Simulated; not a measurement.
# Calculated records

**Be (P6_3/mmc, 2 atoms in the cell): phonons and vibrational spectra**

The structure is hexagonal, space group P6_3/mmc (No. 194). The conventional cell has a = 2.228 Å, b = 2.228 Å, c = 3.511 Å, α = 90.00°, β = 90.00°, γ = 120.00°. Nearest to Be lie 12 Be at 2.18 to 2.23 Å.

```
method                                                  : DFT LDA, scalar-relativistic, plane waves, PAW; PAW set soft_1
program                                                 : unnamed code
settings of one run                                     : cutoff 420 eV, 24×24×12 k-mesh, 6×6×4 q-mesh, Methfessel-Paxton occupations, smearing width 0.2 eV, PAW set soft 1
cost                                                    : 2 runs, 3.3 min in all on 4 threads of Arm Neoverse V1, shared host (the runs of this entry)
notes                                                   : With no gap, or one that is small against the smearing, the frequencies hang on the k mesh and the smearing, most of all near Kohn anomalies. The PAW files were made for PBE and serve the other functionals too. These are harmonic frequencies at zero temperature: anharmonic shifts, linewidths and thermal expansion are left out.
space group (within 0.01 Å)                             : P6_3/mmc
volume per atom                                         : 7.55 Å³
electronic character                                    : no gap on this mesh
highest optical mode at the zone centre (no LO-TO term) : 715 cm⁻¹
lowest optical zone-centre mode                         : 478 cm⁻¹
lowest mode on the q mesh (acoustic modes at Γ apart)   : 210 cm⁻¹
highest frequency on the path or at a solved wavevector : 715 cm⁻¹
zero-point energy per atom                              : 96.8 meV
heat capacity at 300 K                                  : 15.2 J/(mol atoms K)
vibrational entropy at 300 K                            : 8.62 J/(mol atoms K)
Debye temperature (second moment)                       : 990 K
imaginary modes on the 6×6×4 q mesh                     : none
```

The structure is a minimum as far as tested: no mode is imaginary at the 21 irreducible wavevectors of the 6×6×4 mesh, and the softest away from the acoustic zeros lies at 210 cm⁻¹. The optical modes at Γ span 478 to 715 cm⁻¹.

[Logs are printed without paths, hosts, clocks, repeated set-up lines and the standing remarks that a program may print on its own settings, such as how far it seeks lower states.]

[Hosts, paths, dates, database ids (printed as entryN), source tags and the programs' standing remarks are cut or masked in the printed files.]
